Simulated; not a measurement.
# Cr3Te4: parallel and opposed starts

Aim: find out whether Cr3Te4 carries moments, and which collinear order costs least.

Program: an electronic-structure code. Level of theory: PBEsol with U = 3.5 eV on Cr d; plane-wave spin-polarised DFT, collinear, default PAW files, self-consistent single point. Results are calculated unless marked as measured.

This is a report of a sequence of runs, with most program output left out.

**1. The starting structure**

The structure is monoclinic, space group C2/m (No. 12). Conventional cell: a = 14.252 Å, b = 4.003 Å, c = 6.984 Å, α = 90.00°, β = 118.07°, γ = 90.00°. Nearest to Cr lie 6 Te at 2.80 to 2.83 Å. Nearest to Cr lie 6 Te at 2.72 to 2.85 Å. Nearest to Te lie 5 Cr at 2.81 to 2.85 Å. Te has 4 Cr at 2.72 to 2.80 Å nearest. Farther neighbours and most contacts between anions are not listed.

**2. Order 1, typed as ferro +++**

The density is converged from the given moments; the state reached depends on that start.

All moments start parallel, the simplest order.

File input.yaml:

```yaml
crystal:
  lattice:
    - [7.1258971325, -2.00129484, 0.0]
    - [7.1258971325, 2.00129484, 0.0]
    - [-3.2858711977, 0.0, 6.1627202627]
  atoms:
    - { symbol: Cr, position: [0.0, 0.0, 0.0], spin: 3.0 }
    - { symbol: Cr, position: [0.7406675, 0.7406675, 0.72285042], spin: 3.0 }
    - { symbol: Cr, position: [0.2593325, 0.2593325, 0.27714958], spin: 3.0 }
    - { symbol: Te, position: [0.63333127, 0.63333127, 0.9733652] }
    - { symbol: Te, position: [0.36666873, 0.36666873, 0.0266348] }
    - { symbol: Te, position: [0.87738752, 0.87738752, 0.54784175] }
    - { symbol: Te, position: [0.12261248, 0.12261248, 0.45215825] }
magnetization:
  spin_polarized: true
kpoints:
  mp_grid: { grid: [6, 6, 4] }
hamiltonian:
  xc: pbesol
  hubbard:
    sites: [{ species: Cr, l: d, u_eff: 3.5 }]
    projectors: ortho-atomic
scf:
  occupations: { method: fermi_dirac, width: 0.1 }
checkpoint:
  write: ground.run
  compress: false
  write_wavefunctions: false
  write_every: 100000
```

On the command line:

```
dft run input.yaml --threads 4 --pin off --max-ram 8192MiB --backend cpu --events-out ev --progress --plain --runs-dir out
```

Elapsed: 20 s, on 4 threads of Intel Xeon at 2.60GHz (Ice Lake), shared host; peak memory 1.4 GiB; 77 s of CPU time.

Site moment by atom:

```
atom  site moment (μB)
 Cr1              3.78
 Cr2              3.61
 Cr3              3.61
 Te4             -0.31
 Te5             -0.31
 Te6             -0.33
 Te7             -0.33
```

The run ends ferromagnetic, with moments up to 3.78 μB.

**3. Start 2: ferri +−−**

Now an order with opposed moments, at the same cutoff and smearing.

To compare like with like, the orbital state of the lowest run so far is carried over.

File input.yaml:

```yaml
crystal:
  lattice:
    - [7.1258971325, -2.00129484, 0.0]
    - [7.1258971325, 2.00129484, 0.0]
    - [-3.2858711977, 0.0, 6.1627202627]
  atoms:
    - { symbol: Cr, position: [0.0, 0.0, 0.0], spin: 3.0 }
    - { symbol: Cr, position: [0.7406675, 0.7406675, 0.72285042], spin: -3.0 }
    - { symbol: Cr, position: [0.2593325, 0.2593325, 0.27714958], spin: -3.0 }
    - { symbol: Te, position: [0.63333127, 0.63333127, 0.9733652] }
    - { symbol: Te, position: [0.36666873, 0.36666873, 0.0266348] }
    - { symbol: Te, position: [0.87738752, 0.87738752, 0.54784175] }
    - { symbol: Te, position: [0.12261248, 0.12261248, 0.45215825] }
magnetization:
  spin_polarized: true
kpoints:
  mp_grid: { grid: [6, 6, 4] }
hamiltonian:
  xc: pbesol
  hubbard:
    occupation_matrices:
      a0_more:
        matrix:
          - [0.8182, 0.0297, 0.0, 0.0035, 0.0]
          - [0.0297, 0.9694, 0.0, -0.0032, 0.0]
          - [0.0, 0.0, 0.9724, 0.0, -0.0183]
          - [0.0035, -0.0032, 0.0, 0.9847, 0.0]
          - [0.0, 0.0, -0.0183, 0.0, 0.8019]
      a0_less:
        matrix:
          - [0.1379, -0.0139, 0.0, -0.0009, 0.0]
          - [-0.0139, 0.0455, 0.0, -0.0077, 0.0]
          - [0.0, 0.0, 0.0361, 0.0, 0.0091]
          - [-0.0009, -0.0077, 0.0, 0.0378, 0.0]
          - [0.0, 0.0, 0.0091, 0.0, 0.1372]
      a1_more:
        matrix:
          - [0.9676, 0.0372, 0.0, 0.0408, 0.0]
          - [0.0372, 0.8776, 0.0, -0.1096, 0.0]
          - [0.0, 0.0, 0.8024, 0.0, 0.0908]
          - [0.0408, -0.1096, 0.0, 0.869, 0.0]
          - [0.0, 0.0, 0.0908, 0.0, 0.9367]
      a1_less:
        matrix:
          - [0.044, -0.0174, 0.0, -0.0194, 0.0]
          - [-0.0174, 0.103, 0.0, 0.061, 0.0]
          - [0.0, 0.0, 0.1443, 0.0, -0.0491]
          - [-0.0194, 0.061, 0.0, 0.1057, 0.0]
          - [0.0, 0.0, -0.0491, 0.0, 0.0636]
      a2_more:
        matrix:
          - [0.9676, 0.0372, 0.0, 0.0408, 0.0]
          - [0.0372, 0.8776, 0.0, -0.1096, 0.0]
          - [0.0, 0.0, 0.8024, 0.0, 0.0908]
          - [0.0408, -0.1096, 0.0, 0.869, 0.0]
          - [0.0, 0.0, 0.0908, 0.0, 0.9367]
      a2_less:
        matrix:
          - [0.044, -0.0174, 0.0, -0.0194, 0.0]
          - [-0.0174, 0.103, 0.0, 0.061, 0.0]
          - [0.0, 0.0, 0.1443, 0.0, -0.0491]
          - [-0.0194, 0.061, 0.0, 0.1057, 0.0]
          - [0.0, 0.0, -0.0491, 0.0, 0.0636]
    sites:
      - { site: 0, l: d, u_eff: 3.5, starting_ns: [{ spin: up, occupation_matrix: a0_more }, { spin: down, occupation_matrix: a0_less }] }
      - { site: 1, l: d, u_eff: 3.5, starting_ns: [{ spin: up, occupation_matrix: a1_less }, { spin: down, occupation_matrix: a1_more }] }
      - { site: 2, l: d, u_eff: 3.5, starting_ns: [{ spin: up, occupation_matrix: a2_less }, { spin: down, occupation_matrix: a2_more }] }
    projectors: ortho-atomic
scf:
  occupations: { method: fermi_dirac, width: 0.1 }
  lower_state_search: "off"
checkpoint:
  write: ground.run
  compress: false
  write_wavefunctions: false
  write_every: 100000
```

Elapsed: 18 s, on 4 threads; peak memory 1.4 GiB; 69 s of CPU time.

Site moment by atom:

```
atom  site moment (μB)
 Cr1              3.80
 Cr2             -3.59
 Cr3             -3.59
 Te4              0.06
 Te5              0.06
 Te6              0.20
 Te7              0.20
```

The program warns that the typed orbital occupations were not kept in this run.

The run ends ferrimagnetic, with moments up to 3.80 μB, 74.6 meV an atom above the first run in free energy.

**4. Order 3, typed as antiferro q=(1/2,1/2,0) +−+−+−**

Wavevectors q are in fractions of the reciprocal vectors of the first cell as typed.

The shells start from the occupation matrices of the lowest run so far, in the hope that the orders share one orbital state.

This order needs a doubled cell of 14 atoms.

Changes to input.yaml since step 3:

```diff
@@ -2,4 +2,4 @@
   lattice:
-    - [7.1258971325, -2.00129484, 0.0]
-    - [7.1258971325, 2.00129484, 0.0]
+    - [14.251794265, -4.00258968, 0.0]
+    - [14.251794265, 0.0, 0.0]
     - [-3.2858711977, 0.0, 6.1627202627]
@@ -7,8 +7,15 @@
     - { symbol: Cr, position: [0.0, 0.0, 0.0], spin: 3.0 }
-    - { symbol: Cr, position: [0.7406675, 0.7406675, 0.72285042], spin: -3.0 }
-    - { symbol: Cr, position: [0.2593325, 0.2593325, 0.27714958], spin: -3.0 }
-    - { symbol: Te, position: [0.63333127, 0.63333127, 0.9733652] }
-    - { symbol: Te, position: [0.36666873, 0.36666873, 0.0266348] }
-    - { symbol: Te, position: [0.87738752, 0.87738752, 0.54784175] }
-    - { symbol: Te, position: [0.12261248, 0.12261248, 0.45215825] }
+    - { symbol: Cr, position: [0.5, 0.0, 0.0], spin: -3.0 }
+    - { symbol: Cr, position: [0.0, 0.7406675, 0.72285042], spin: 3.0 }
+    - { symbol: Cr, position: [0.5, 0.7406675, 0.72285042], spin: -3.0 }
+    - { symbol: Cr, position: [0.0, 0.2593325, 0.27714958], spin: 3.0 }
+    - { symbol: Cr, position: [0.5, 0.2593325, 0.27714958], spin: -3.0 }
+    - { symbol: Te, position: [0.0, 0.63333127, 0.9733652] }
+    - { symbol: Te, position: [0.5, 0.63333127, 0.9733652] }
+    - { symbol: Te, position: [0.0, 0.36666873, 0.0266348] }
+    - { symbol: Te, position: [0.5, 0.36666873, 0.0266348] }
+    - { symbol: Te, position: [0.0, 0.87738752, 0.54784175] }
+    - { symbol: Te, position: [0.5, 0.87738752, 0.54784175] }
+    - { symbol: Te, position: [0.0, 0.12261248, 0.45215825] }
+    - { symbol: Te, position: [0.5, 0.12261248, 0.45215825] }
 magnetization:
@@ -16,3 +23,3 @@
 kpoints:
-  mp_grid: { grid: [6, 6, 4] }
+  mp_grid: { grid: [3, 6, 4] }
 hamiltonian:
@@ -65,4 +72,7 @@
       - { site: 0, l: d, u_eff: 3.5, starting_ns: [{ spin: up, occupation_matrix: a0_more }, { spin: down, occupation_matrix: a0_less }] }
-      - { site: 1, l: d, u_eff: 3.5, starting_ns: [{ spin: up, occupation_matrix: a1_less }, { spin: down, occupation_matrix: a1_more }] }
-      - { site: 2, l: d, u_eff: 3.5, starting_ns: [{ spin: up, occupation_matrix: a2_less }, { spin: down, occupation_matrix: a2_more }] }
+      - { site: 1, l: d, u_eff: 3.5, starting_ns: [{ spin: up, occupation_matrix: a0_less }, { spin: down, occupation_matrix: a0_more }] }
+      - { site: 2, l: d, u_eff: 3.5, starting_ns: [{ spin: up, occupation_matrix: a1_more }, { spin: down, occupation_matrix: a1_less }] }
+      - { site: 3, l: d, u_eff: 3.5, starting_ns: [{ spin: up, occupation_matrix: a1_less }, { spin: down, occupation_matrix: a1_more }] }
+      - { site: 4, l: d, u_eff: 3.5, starting_ns: [{ spin: up, occupation_matrix: a2_more }, { spin: down, occupation_matrix: a2_less }] }
+      - { site: 5, l: d, u_eff: 3.5, starting_ns: [{ spin: up, occupation_matrix: a2_less }, { spin: down, occupation_matrix: a2_more }] }
     projectors: ortho-atomic
```

Wall time 25 s (4 threads); peak memory 3 GiB; 97 s of CPU time.

Site moment by atom:

```
atom  site moment (μB)
 Cr1              3.80
 Cr2             -3.80
 Cr3              3.58
 Cr4             -3.58
 Cr5              3.58
 Cr6             -3.58
 Te7              0.14
 Te8             -0.14
 Te9              0.14
Te10             -0.14
Te11              0.00
Te12              0.00
Te13              0.00
Te14              0.00
```

The program warns that the typed orbital occupations were not kept in this run.

The run ends antiferromagnetic, with moments up to 3.80 μB, 65.0 meV an atom above the first run in free energy.

**5. Start 4: antiferro q=(0,0,1/2) +−+−+−**

A self-consistent run from these starting moments shows which magnetic state they lead to.

The shells start from the occupation matrices of the lowest run so far, in the hope that the orders share one orbital state.

The cell is doubled to 14 atoms to hold this order.

This run holds the same structure in another cell (a 14.803 → 7.402 Å, b 14.252 → 7.402 Å, c 6.984 → 13.968 Å, α 118.1 → 116.9°, γ 15.7 → 31.4°).

input.yaml, the sections that differ from step 4:

```yaml
crystal:
  lattice:
    - [7.1258971325, -2.00129484, 0.0]
    - [7.1258971325, 2.00129484, 0.0]
    - [-6.5717423954, 0.0, 12.3254405254]
  atoms:
    - { symbol: Cr, position: [0.0, 0.0, 0.0], spin: 3.0 }
    - { symbol: Cr, position: [0.0, 0.0, 0.5], spin: -3.0 }
    - { symbol: Cr, position: [0.7406675, 0.7406675, 0.36142521], spin: 3.0 }
    - { symbol: Cr, position: [0.7406675, 0.7406675, 0.86142521], spin: -3.0 }
    - { symbol: Cr, position: [0.2593325, 0.2593325, 0.13857479], spin: 3.0 }
    - { symbol: Cr, position: [0.2593325, 0.2593325, 0.63857479], spin: -3.0 }
    - { symbol: Te, position: [0.63333127, 0.63333127, 0.4866826] }
    - { symbol: Te, position: [0.63333127, 0.63333127, 0.9866826] }
    - { symbol: Te, position: [0.36666873, 0.36666873, 0.0133174] }
    - { symbol: Te, position: [0.36666873, 0.36666873, 0.5133174] }
    - { symbol: Te, position: [0.87738752, 0.87738752, 0.273920875] }
    - { symbol: Te, position: [0.87738752, 0.87738752, 0.773920875] }
    - { symbol: Te, position: [0.12261248, 0.12261248, 0.226079125] }
    - { symbol: Te, position: [0.12261248, 0.12261248, 0.726079125] }
kpoints:
  mp_grid: { grid: [6, 6, 2] }
# magnetization, hamiltonian, scf, checkpoint: as in step 4
```

Run time: 37 s. Hardware: 4 threads; peak memory 2.5 GiB; 2.4 min of CPU time.

The program warns that the typed orbital occupations were not kept in this run.

The run ends antiferromagnetic, with moments up to 3.80 μB, 42.0 meV an atom above the first run in free energy.

**6. Energies of the orders**

Lowest of the starts tried; no proof of the ground state. Ranking, by row:

```
                   typed order        final state  order kept  energy over the lowest (meV an atom)  energy (meV a magnetic atom)  largest moment (μB)  net moment (μB a cell)  atoms
                     ferro +++      ferromagnetic         yes                                     0                             0                3.778                   10.13      7
  antiferro q=(0,0,1/2) +-+-+-  antiferromagnetic         yes                                 41.96                          97.9                3.804                       0     14
antiferro q=(1/2,1/2,0) +-+-+-  antiferromagnetic         yes                                 64.96                         151.6                3.801                       0     14
                     ferri +--      ferrimagnetic         yes                                 74.56                           174                3.798                  -2.847      7
```

**7. Against a Heisenberg model**

Couplings from a run on the lowest state (constrained moments), the nearest shells, then any above a tenth of the largest J:

```
 pair  distance (Å)  mean J (meV)  range within the shell (meV)
Cr–Cr          3.27          6.01                             0
Cr–Cr          3.81          15.1                             0
Cr–Cr          4.00          7.31                           6.5
Cr–Cr          4.25          6.29                             0
Cr–Cr          5.00          9.08                             0
Cr–Cr          5.08          5.11                             0
Cr–Cr          5.17          6.58                             0
Cr–Cr          6.05         0.244                             0
Cr–Cr          9.27         -3.80                             0
```

With E = −Σ J e·e over ordered pairs, summed pair by pair out to 11.86 Å, the orders cost (meV a magnetic atom):

```
                   typed order  self-consistent  from the couplings
                     ferro +++              0.0                 0.0
  antiferro q=(0,0,1/2) +-+-+-             97.9                93.8
antiferro q=(1/2,1/2,0) +-+-+-            151.6               144.7
                     ferri +--            174.0               135.5
```

**8. Summary of results**

```
lowest state found                : ferromagnetic (typed ferro +++)
largest site moment in that state : 3.78 μB
net moment a cell in that state   : 10.1 μB
next state                        : antiferromagnetic, 97.9 meV a magnetic atom higher
```

In words: Of the runs that finished, the ferromagnetic state from the start «ferro +++» lies lowest, with moments up to 3.78 μB, 98 meV a magnetic atom below the next, an antiferromagnetic state. The moments on Cr change by no more than 2 % between the orders, so they keep their size. Some runs did not keep the orbital occupations they were started from; how far that moves their energies was not tested. The couplings rank the orders otherwise than the self-consistent runs; why was not tested.

**Limits.** Only free energies at a smearing of 0.1 eV are compared; with states at the Fermi level the differences shift at zero width. Only 4 distinct end states were reached, which is no proof of the ground state: further patterns and wavevectors are not in the ranking. The cell is a computed entry of a database, at its computed volume; whether it is the phase that this substance takes at low temperature was not checked, so the results belong to this structure alone. This state has no gap, for one spin at least. Whether the real crystal is a metal was not checked: correlation or a distortion that this level or cell lacks can open a gap in such compounds, and a U can create order in a metal.

[Logs and program files are shortened in this print: banners, set-up blocks, solver, clock and traceback lines can be left out without a mark of their own.]

[Logs are printed without paths, hosts, clocks, repeated set-up lines and the standing remarks that a program may print on its own settings, such as how far it seeks lower states.]

[Hosts, paths, dates, database ids (printed as entryN), source tags and the programs' standing remarks are cut or masked in the printed files.]

[Where a cell is said to come from a database of computed structures, the database is the Materials Project.]
